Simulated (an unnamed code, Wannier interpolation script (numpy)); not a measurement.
# Strain and the Hall conductivities of SrHg

Aim: follow the Hall conductivities of SrHg as the cell is strained.

Program: the unnamed code. Level of theory: PBE, plane waves, spinors with spin–orbit coupling; Wannier interpolation. Results are calculated unless marked as measured.

## (1) Starting point

Symmetry: Pm-3m, No. 221, cubic system. Conventional cell: a = 3.955 Å, b = 3.955 Å, c = 3.955 Å, α = 90.00°, β = 90.00°, γ = 90.00°. Nearest to Sr lie 8 Hg at 3.43 Å. Nearest to Hg lie 8 Sr at 3.43 Å. Farther neighbours are not listed.

The cell is taken from the Crystallography Open Database. 

## (2) The state with spin–orbit coupling, the unnamed code

Without spin–orbit coupling the spin Hall conductivity of a non-magnetic crystal vanishes, so the run uses two-component states. It also sets the energy scale for the windows of the Wannier step. A path through the zone is solved too, as a test for the model.

input.yaml

```yaml
crystal:
  lattice:
    - [3.955, 0.0, 0.0]
    - [0.0, 3.955, 0.0]
    - [0.0, 0.0, 3.955]
  atoms:
    - { symbol: Sr, position: [0.5, 0.5, 0.5] }
    - { symbol: Hg, position: [0.0, 0.0, 0.0] }
kpoints:
  mp_grid: { grid: [5, 5, 5] }
  band_path:
    path:
      - [0.0, 0.0, 0.0]
      - [0.0, 0.5, 0.0]
      - [0.5, 0.5, 0.0]
      - [0.0, 0.0, 0.0]
      - [0.5, 0.5, 0.5]
      - [0.0, 0.5, 0.0]
    npoints: 15
scf:
  occupations: { method: fermi_dirac, width: 0.05 }
  n_extra_bands: 24
  max_iter: 120
hamiltonian:
  xc: pbe
magnetization:
  noncollinear: true
  spin_orbit: true
output:
  write_bands: true
  eigenvalues: true
checkpoint:
  write: ck
```

On the command line:

```console
dft run input.yaml --threads 4 --pin off --max-ram 9216MiB --backend cpu --events-out ev --progress --plain --runs-dir out
```

Numbers of over 12 decimals in the logs are rounded to 6 here.

Log:

```text
scf.n_extra_bands = 24 over 30 filled bands (N_el = 30.0): the run solves 54 bands
Engine: dft, x86_64-unknown-linux-gnu
Pseudopotentials: kind: paw_fr
Pseudopotential: Sr, paw_fr, valence charge 10, recommended cutoff 420 eV (normal), Sr.paw#standard-fr
Pseudopotential: Hg, paw_fr, valence charge 20, recommended cutoff 420 eV (normal), Hg.paw#standard-fr
Functional definition: PBE
[...]
k-point 0: bands = [... 26 lower, 4.3008, 4.3008, 12.1677, 12.1677, 12.1677, 12.1677, 13.6842, 13.6842, ... 20 higher]
  k-point 1: bands = [... 26 lower, 4.2881, 4.2881, 11.0093, 11.0093, 12.1864, 12.1864, 13.3251, 13.3251, ... 20 higher]
  k-point 2: bands = [... 26 lower, 5.5227, 5.5227, 8.6083, 8.6083, 12.2192, 12.2192, 12.6378, 12.6378, ... 20 higher]
  k-point 9: bands = [... 26 lower, 7.1621, 7.1621, 9.6535, 9.6535, 10.1787, 10.1787, 11.0980, 11.0980, ... 20 higher]
[key lines of the parts left out:]
SCF converged after 8 iterations
Magnetization: |M| = 0.0000 μB,  M = (+0.0000, +0.0000, +0.0000) μB
Free energy (F): -17400.097109 eV
Fermi energy:    10.551579 eV
```

Elapsed: 6.7 s, on 4 threads of Intel Xeon Platinum 8375C at 2.90GHz (Ice Lake), shared host; peak memory 0.75 GiB; 25 s of CPU time.

Read from the output:

```
Fermi energy : 10.55 eV
```

The run, held to time reversal, converged; its Fermi energy lies at 10.55 eV on this program's zero.

## (3) Wannier functions

The dense sums are done on a tight-binding model made from this coarse mesh. The frozen window covers the Fermi energy, where the model has to be best; the outer window reaches high to give the trial orbitals states to project on.

Trial orbitals: Sr 5s, Sr 5p, Sr 4d, Hg 6s, Hg 6p and Hg 5d (36 spinor functions). The windows are counted from the Fermi energy of the run before: outer to 25.2 eV above it, frozen to 3.0 eV.

input.yaml, the sections that differ from step 2:

```yaml
kpoints:
  mp_grid: { grid: [5, 5, 5] }
checkpoint:
  read: ck
output:
  wannier:
    kmesh: [4, 4, 4]
    projections:
      - { species: Sr, l: s, shell: 5 }
      - { species: Sr, l: p, shell: 5 }
      - { species: Sr, l: d, shell: 4 }
      - { species: Hg, l: s, shell: 6 }
      - { species: Hg, l: p, shell: 6 }
      - { species: Hg, l: d, shell: 5 }
    seedname: w
    disentanglement: { window: [2.18, 35.8], frozen_window: [2.18, 13.55] }
# crystal, scf, hamiltonian, magnetization: as in step 2
```

Log:

```text
Sr: the file doesn't list 4d, so it is added from the neutral free atom; the dataset's partial waves leave at most 4.5e-5 of an orbital's norm unspanned inside its sphere
Sr: the file doesn't list 5p, so it is added from the neutral free atom; the dataset's partial waves leave at most 1.3e-4 of an orbital's norm unspanned inside its sphere
[...]
k-point 0: bands = [... 26 lower, 4.3009, 4.3009, 12.1677, 12.1677, 12.1677, 12.1677, 13.6842, 13.6842, ... 20 higher]
  k-point 1: bands = [... 26 lower, 4.2882, 4.2882, 11.0093, 11.0093, 12.1864, 12.1864, 13.3251, 13.3251, ... 20 higher]
  k-point 2: bands = [... 26 lower, 5.5228, 5.5228, 8.6083, 8.6083, 12.2192, 12.2192, 12.6378, 12.6378, ... 20 higher]
  k-point 9: bands = [... 26 lower, 7.1622, 7.1622, 9.6535, 9.6535, 10.1787, 10.1787, 11.0980, 11.0980, ... 20 higher]
[key lines of the parts left out:]
SCF converged after 3 iterations
Magnetization: |M| = 0.0000 μB,  M = (+0.0000, +0.0000, +0.0000) μB
Free energy (F): -17400.097109 eV
Fermi energy:    10.551586 eV
```

Run time: 14 s. Hardware: 4 threads; peak memory 0.98 GiB; 48 s of CPU time.

The run wrote the overlaps, projections and energies for the next step.

## (4) Interpolation on dense meshes

Now the model is summed over the zone. Several meshes show the convergence; the finer ones use the symmetry of the state to skip equivalent points.

A script picks the subspace from the projections, lowers the spread by a short descent, and takes spin and orbital operators from the orthonormalised projections. Pairs of states closer than 0.02 eV are damped in the spin and orbital sums (the key broadening serves the optics alone). Meshes are rounded to multiples of the Wannier mesh, and the results are averaged over the point group, which imposes its zeros and equalities. The tops of the windows are set anew from the energies on the Wannier mesh. 

berry.in

```
seed = w
model = projections
fermi_energy = 10.55158
temperature = 100
threads = 4
electrons = 14
meshes = 24 24 24  52 52 52  80 80 80
reduce_mesh = true
outer_window = 2.18 35.67
frozen_window = 2.18 13.55
subspace_iterations = 15
spread_steps = 150
start = atomic
broadening = 0.1
bands_file = bands.tsv
path = 0 0 0  0 0.5 0  0.5 0.5 0  0 0 0  0.5 0.5 0.5  0 0.5 0
check_window = 1.5
```

On the command line:

```console
python berry.py berry.in
```

Log:

```text
Wannier interpolation of Berry-phase quantities

 bands 86, functions 36, k-points 64 (4 4 4), neighbours 6
 states in the outer window: 64 to 68; frozen: 16 to 20
 subspace: Omega_I = 43.0301 A^2 after 15 iterations; least singular value of the projections 8.36e-02; spread descent 41 steps; share on the trial orbitals 0.9900
 total spread 69.9123 A^2
   n      centre (A)                     spread (A^2)
   1    1.9775    1.9775    1.9775     2.5525
   2    1.9775    1.9774    1.9775     2.5525
   3    1.9775    1.9775    1.9775     3.3507
   4    1.9775    1.9775    1.9776     3.3507
   5    1.9776    1.9775    1.9775     3.3512
   6    1.9775    1.9775    1.9775     3.3512
[...]
sums are averaged over 96 operations of the point group (48 with time reversal)
 Fermi level of the model for 14 electrons at 100 K: 10.5551 eV (+4 meV from the typed one)

 bands on the path within 1.5 eV of the Fermi level: miss against the run's own, r.m.s. 18.0 meV, largest 61 meV (448 levels)
 model ready after 8 s

 anomalous Hall conductivity at the Fermi level (S/cm)
   mesh            T = 0: yz          zx          xy    |  T: yz          zx          xy       seconds   points summed
   24   24   24          0.0         0.0         0.0  |         0.0         0.0         0.0      11.5     13824
   52   52   52          0.0         0.0         0.0  |         0.0         0.0         0.0       4.5      5376
   80   80   80          0.0         0.0         0.0  |         0.0         0.0         0.0      15.6     18304
 mesh 24 24 24: spin Hall z:xy x:yz y:zx     -53.5     -53.5     -53.5; orbital    1081.4    1081.4    1081.4; Nernst   0.000   0.000   0.000
 mesh 52 52 52: spin Hall z:xy x:yz y:zx     -54.9     -54.9     -54.9; orbital    1081.0    1081.0    1081.0; Nernst   0.000   0.000   0.000
 mesh 80 80 80: spin Hall z:xy x:yz y:zx     -54.5     -54.5     -54.5; orbital    1081.6    1081.6    1081.6; Nernst   0.000   0.000   0.000
 largest part removed by the averaging on the shifted mesh 24 24 24 (noise of model and mesh): ahc 0, shc 1, ohc 2

 at the Fermi level, T = 100 K: states below 14.000, density of states 1.215 /eV a cell
[...]
plasma energies xx yy zz (eV):    4.560    4.560    4.560
[...]
spin Hall conductivity ((hbar/e) S/cm); rows current, columns field
   x         0.0        0.0        0.0
             0.0        0.0      -54.5
             0.0       54.5        0.0
   y         0.0        0.0       54.5
             0.0        0.0        0.0
           -54.5        0.0        0.0
   z         0.0      -54.5        0.0
            54.5        0.0        0.0
             0.0        0.0        0.0
 orbital (atom-centred) Hall conductivity ((hbar/e) S/cm); rows current, columns field
   x         0.0        0.0        0.0
             0.0        0.0     1081.6
             0.0    -1081.6        0.0
   y         0.0        0.0    -1081.6
             0.0        0.0        0.0
          1081.6        0.0        0.0
   z         0.0     1081.6        0.0
         -1081.6        0.0        0.0
             0.0        0.0        0.0
[...]
done after 40 s
```

The job ended after 41 s (4 threads; peak memory 0.33 GiB; 2.3 min of CPU time).

The model follows the run's bands within 1.5 eV of the Fermi energy to 18 meV r.m.s. and 61 meV at worst, inside the 50 and 400 meV that were set as limits.

On the meshes from coarse to fine the spin Hall component z:xy at 100 K reads -54, -55 and -54 (hbar/e) S/cm. The last step changes it by under 1 %, so at the Fermi energy the sum has settled for this model.

T = 100 K, mesh [80, 80, 80]. Spin Hall conductivity, z:xy = x:yz = y:zx against shift of the Fermi energy, zero at the neutral filling:

```csv
shift of the Fermi energy (eV),"spin Hall conductivity, z:xy = x:yz = y:zx ((hbar/e) S/cm)"
-1.50,2.2
-1.40,3.1
-1.30,7.7
-1.20,23.5
-1.10,47.8
-1.00,70.9
-0.90,87.4
-0.80,93.7
-0.65,16.3
-0.55,-83.2
-0.45,-142
-0.35,-165
-0.25,-149
-0.15,-122
-0.05,-81.3
0.00,-54.5
0.05,-20.1
0.15,91.9
0.25,143
0.35,165
0.45,177
0.55,180
0.65,177
0.80,162
0.90,138
1.00,102
1.10,51.5
1.20,30.7
1.30,13
1.40,-12.1
1.50,-23.2
```

## (5) SCF on spinors, the unnamed code

The cell is changed (volume strain +0.060, counted from the unstrained cell), and the chain is run anew.

The cell differs from the one that the last finished run ended in (a 3.955 → 4.033 Å, b 3.955 → 4.033 Å, c 3.955 → 4.033 Å).

input.yaml, the sections that differ from step 3:

```yaml
crystal:
  lattice:
    - [4.03256871, 0.0, 0.0]
    - [0.0, 4.03256871, 0.0]
    - [0.0, 0.0, 4.03256871]
  atoms:
    - { symbol: Sr, position: [0.5, 0.5, 0.5] }
    - { symbol: Hg, position: [0.0, 0.0, 0.0] }
kpoints:
  mp_grid: { grid: [5, 5, 5] }
  band_path:
    path:
      - [0.0, 0.0, 0.0]
      - [0.0, 0.5, 0.0]
      - [0.5, 0.5, 0.0]
      - [0.0, 0.0, 0.0]
      - [0.5, 0.5, 0.5]
      - [0.0, 0.5, 0.0]
    npoints: 15
output:
  write_bands: true
  eigenvalues: true
checkpoint:
  write: ck
# scf, hamiltonian, magnetization: as in step 3
```

On the command line:

```console
dft run input.yaml --threads 4 --pin off --max-ram 9216MiB --backend cpu --events-out ev --progress --plain --runs-dir out
```

Log:

```text
[...]
Crystal: 2 atoms, lattice volume = 65.576 Å³
Basis set: ecut = 420 eV, 1309 PW (Γ)
Bands: 54, of which v1, the nominal top of the filled ones, is band 30 counted from 1 (29 counted from 0)
Symmetry: 48 space group operations + 48 with time reversal
[...]
k-points: 10 of 125
Projection manifold: j_resolved (fully-relativistic pseudo-atomic orbitals)
[...]
k-point 0: bands = [... 26 lower, 3.6485, 3.6485, 11.4073, 11.4073, 11.4073, 11.4073, 12.8059, 12.8059, ... 20 higher]
  k-point 1: bands = [... 26 lower, 3.7192, 3.7192, 10.2272, 10.2272, 11.4395, 11.4395, 12.4995, 12.4995, ... 20 higher]
  k-point 2: bands = [... 26 lower, 4.8685, 4.8685, 7.9243, 7.9243, 11.4963, 11.4963, 11.8712, 11.8712, ... 20 higher]
  k-point 9: bands = [... 26 lower, 6.4688, 6.4688, 9.0263, 9.0263, 9.5307, 9.5307, 10.3185, 10.3185, ... 20 higher]
[key lines of the parts left out:]
SCF converged after 8 iterations
Magnetization: |M| = 0.0000 μB,  M = (+0.0000, +0.0000, +0.0000) μB
Free energy (F): -17400.089681 eV
Fermi energy:    9.823154 eV
```

The job ended after 7.2 s (4 threads; peak memory 0.77 GiB).

This step gave:

```yaml
fermi_energy: 9.823 eV
```

The run, held to time reversal, converged; its Fermi energy lies at 9.82 eV on this program's zero.

## (6) Overlaps and projections

The Wannier step is made anew for this run.

Trial orbitals: Sr 5s, Sr 5p, Sr 4d, Hg 6s, Hg 6p and Hg 5d (36 spinor functions). The windows are counted from the Fermi energy of the run before: outer to 24.3 eV above it, frozen to 3.0 eV.

input.yaml, the sections that differ from step 5:

```yaml
kpoints:
  mp_grid: { grid: [5, 5, 5] }
checkpoint:
  read: ck
output:
  wannier:
    kmesh: [4, 4, 4]
    projections:
      - { species: Sr, l: s, shell: 5 }
      - { species: Sr, l: p, shell: 5 }
      - { species: Sr, l: d, shell: 4 }
      - { species: Hg, l: s, shell: 6 }
      - { species: Hg, l: p, shell: 6 }
      - { species: Hg, l: d, shell: 5 }
    seedname: w
    disentanglement: { window: [1.55, 34.11], frozen_window: [1.55, 12.82] }
# crystal, scf, hamiltonian, magnetization: as in step 5
```

Log:

```text
[...]
Crystal: 2 atoms, lattice volume = 65.576 Å³
Basis set: ecut = 420 eV, 1309 PW (Γ)
Bands: 54, of which v1, the nominal top of the filled ones, is band 30 counted from 1 (29 counted from 0)
Symmetry: 48 space group operations + 48 with time reversal
[...]
k-points: 10 of 125
Projection manifold: j_resolved (fully-relativistic pseudo-atomic orbitals)
[...]
k-point 0: bands = [... 26 lower, 3.6486, 3.6486, 11.4073, 11.4073, 11.4073, 11.4073, 12.8059, 12.8059, ... 20 higher]
  k-point 1: bands = [... 26 lower, 3.7193, 3.7193, 10.2273, 10.2273, 11.4394, 11.4394, 12.4995, 12.4995, ... 20 higher]
  k-point 2: bands = [... 26 lower, 4.8685, 4.8685, 7.9243, 7.9243, 11.4963, 11.4963, 11.8711, 11.8711, ... 20 higher]
  k-point 9: bands = [... 26 lower, 6.4689, 6.4689, 9.0263, 9.0263, 9.5307, 9.5307, 10.3185, 10.3185, ... 20 higher]
[key lines of the parts left out:]
SCF converged after 3 iterations
Magnetization: |M| = 0.0000 μB,  M = (+0.0000, +0.0000, +0.0000) μB
Free energy (F): -17400.089681 eV
Fermi energy:    9.823160 eV
```

The job ended after 15 s (4 threads; peak memory 1 GiB).

The run wrote the overlaps, projections and energies for the next step.

## (7) Sums over the zone

The script again builds its own model from the overlaps and sums it.

berry.in

```
seed = w
model = projections
fermi_energy = 9.82315
temperature = 100
threads = 4
electrons = 14
meshes = 24 24 24  52 52 52  76 76 76
reduce_mesh = true
outer_window = 1.55 34.00
frozen_window = 1.55 12.82
subspace_iterations = 15
spread_steps = 150
start = atomic
l_leaves_out = 2 5  # p shells of the metals
broadening = 0.1
bands_file = bands.tsv
path = 0 0 0  0 0.5 0  0.5 0.5 0  0 0 0  0.5 0.5 0.5  0 0.5 0
check_window = 1.5
```

On the command line:

```console
python berry.py berry.in
```

Log:

```text
Wannier interpolation of Berry-phase quantities

 bands 86, functions 36, k-points 64 (4 4 4), neighbours 6
 states in the outer window: 62 to 68; frozen: 18 to 20
 subspace: Omega_I = 43.6779 A^2 after 15 iterations; least singular value of the projections 9.34e-02; spread descent 42 steps; share on the trial orbitals 0.9900
 total spread 71.3529 A^2
   n      centre (A)                     spread (A^2)
   1    2.0163    2.0163    2.0163     2.6193
   2    2.0163    2.0163    2.0163     2.6193
   3    2.0163    2.0163    2.0163     3.4115
   4    2.0163    2.0163    2.0163     3.4115
   5    2.0163    2.0163    2.0163     3.4117
   6    2.0163    2.0163    2.0163     3.4117
[...]
sums are averaged over 96 operations of the point group (48 with time reversal)
 Fermi level of the model for 14 electrons at 100 K: 9.8249 eV (+2 meV from the typed one)

 bands on the path within 1.5 eV of the Fermi level: miss against the run's own, r.m.s. 17.5 meV, largest 55 meV (466 levels)
 model ready after 8 s

 anomalous Hall conductivity at the Fermi level (S/cm)
   mesh            T = 0: yz          zx          xy    |  T: yz          zx          xy       seconds   points summed
   24   24   24          0.0         0.0         0.0  |         0.0         0.0         0.0      10.1     13824
   52   52   52          0.0         0.0         0.0  |         0.0         0.0         0.0       4.0      5376
   76   76   76          0.0         0.0         0.0  |         0.0         0.0         0.0       9.8     14080
 mesh 24 24 24: spin Hall z:xy x:yz y:zx     -55.9     -55.9     -55.9; orbital     923.8     923.8     923.8; Nernst   0.000   0.000   0.000
 mesh 52 52 52: spin Hall z:xy x:yz y:zx     -56.1     -56.1     -56.1; orbital     925.4     925.4     925.4; Nernst   0.000   0.000   0.000
 mesh 76 76 76: spin Hall z:xy x:yz y:zx     -56.3     -56.3     -56.3; orbital     925.6     925.6     925.6; Nernst   0.000   0.000   0.000
 largest part removed by the averaging on the shifted mesh 24 24 24 (noise of model and mesh): ahc 0, shc 1, ohc 4

 at the Fermi level, T = 100 K: states below 14.000, density of states 1.389 /eV a cell
[...]
plasma energies xx yy zz (eV):    4.500    4.500    4.500
[...]
spin Hall conductivity ((hbar/e) S/cm); rows current, columns field
   x         0.0        0.0        0.0
             0.0        0.0      -56.3
             0.0       56.3        0.0
   y         0.0        0.0       56.3
             0.0        0.0        0.0
           -56.3        0.0        0.0
   z         0.0      -56.3        0.0
            56.3        0.0        0.0
             0.0        0.0        0.0
 orbital (atom-centred) Hall conductivity ((hbar/e) S/cm); rows current, columns field
   x         0.0        0.0        0.0
             0.0        0.0      925.6
             0.0     -925.6        0.0
   y         0.0        0.0     -925.6
             0.0        0.0        0.0
           925.6        0.0        0.0
   z         0.0      925.6        0.0
          -925.6        0.0        0.0
             0.0        0.0        0.0
[...]
done after 32 s
```

The job ended after 32 s (4 threads; peak memory 0.35 GiB).

The model follows the run's bands within 1.5 eV of the Fermi energy to 18 meV r.m.s. and 55 meV at worst, inside the 50 and 400 meV that were set as limits.

On the meshes from coarse to fine the spin Hall component z:xy at 100 K reads -56, -56 and -56 (hbar/e) S/cm. The last step changes it by under 1 %, so at the Fermi energy the sum has settled for this model.

## (8) SCF on spinors, the unnamed code

The cell is changed (axial strain +0.080, counted from the unstrained cell), and the chain is run anew.

The cell differs from the one that the last finished run ended in (a 4.033 → 3.806 Å, b 4.033 → 3.806 Å, c 4.033 → 4.271 Å).

input.yaml, the sections that differ from step 6:

```yaml
crystal:
  lattice:
    - [3.80570052, 0.0, 0.0]
    - [0.0, 3.80570052, 0.0]
    - [0.0, 0.0, 4.2714]
  atoms:
    - { symbol: Sr, position: [0.5, 0.5, 0.5] }
    - { symbol: Hg, position: [0.0, 0.0, 0.0] }
kpoints:
  mp_grid: { grid: [6, 6, 5] }
  band_path:
    path:
      - [0.0, 0.0, 0.0]
      - [0.0, 0.5, 0.0]
      - [0.5, 0.5, 0.0]
      - [0.0, 0.0, 0.0]
      - [0.0, 0.0, 0.5]
      - [0.0, 0.5, 0.5]
    npoints: 15
output:
  write_bands: true
  eigenvalues: true
checkpoint:
  write: ck
# scf, hamiltonian, magnetization: as in step 6
```

On the command line:

```console
dft run input.yaml --threads 4 --pin off --max-ram 9216MiB --backend cpu --events-out ev --progress --plain --runs-dir out
```

Log:

```text
[...]
Crystal: 2 atoms, lattice volume = 61.864 Å³
Basis set: ecut = 420 eV, 1215 PW (Γ)
Bands: 54, of which v1, the nominal top of the filled ones, is band 30 counted from 1 (29 counted from 0)
Symmetry: 16 space group operations + 16 with time reversal
[...]
k-points: 30 of 180
Projection manifold: j_resolved (fully-relativistic pseudo-atomic orbitals)
[...]
k-point 0: bands = [... 26 lower, 4.3539, 4.3539, 11.9961, 11.9961, 12.0994, 12.0994, 13.1515, 13.1515, ... 20 higher]
  k-point 1: bands = [... 26 lower, 4.3561, 4.3561, 10.3696, 10.3696, 12.0710, 12.0710, 13.6529, 13.6529, ... 20 higher]
  k-point 2: bands = [... 26 lower, 5.2233, 5.2233, 8.2666, 8.2666, 12.0234, 12.0234, 13.1057, 13.1057, ... 20 higher]
  k-point 29: bands = [... 26 lower, 7.8936, 7.8936, 9.4334, 9.4334, 10.0358, 10.0358, 10.2469, 10.2469, ... 20 higher]
[key lines of the parts left out:]
SCF converged after 9 iterations
Magnetization: |M| = 0.0000 μB,  M = (+0.0000, +0.0000, +0.0000) μB
Free energy (F): -17400.019625 eV
Fermi energy:    10.544271 eV
```

Run time: 7.7 s. Hardware: 4 threads; peak memory 0.75 GiB; 30 s of CPU time.

Numbers from this step:

```yaml
fermi_energy: 10.54 eV
```

The run, held to time reversal, converged; its Fermi energy lies at 10.54 eV on this program's zero.

(Part 1 of 2 ends here.)

[Logs and program files are shortened in this print: banners, set-up blocks, solver, clock and traceback lines can be left out without a mark of their own.]

[Logs are printed without paths, hosts, clocks, repeated set-up lines and the standing remarks that a program may print on its own settings, such as how far it seeks lower states.]

[Hosts, paths, dates, database ids (printed as entryN), source tags and the programs' standing remarks are cut or masked in the printed files.]

[Where a cell is said to come from a database of computed structures, the database is the Materials Project.]

[Lattice constants of own cells that a recipe calls measured were typed without a cited source.]
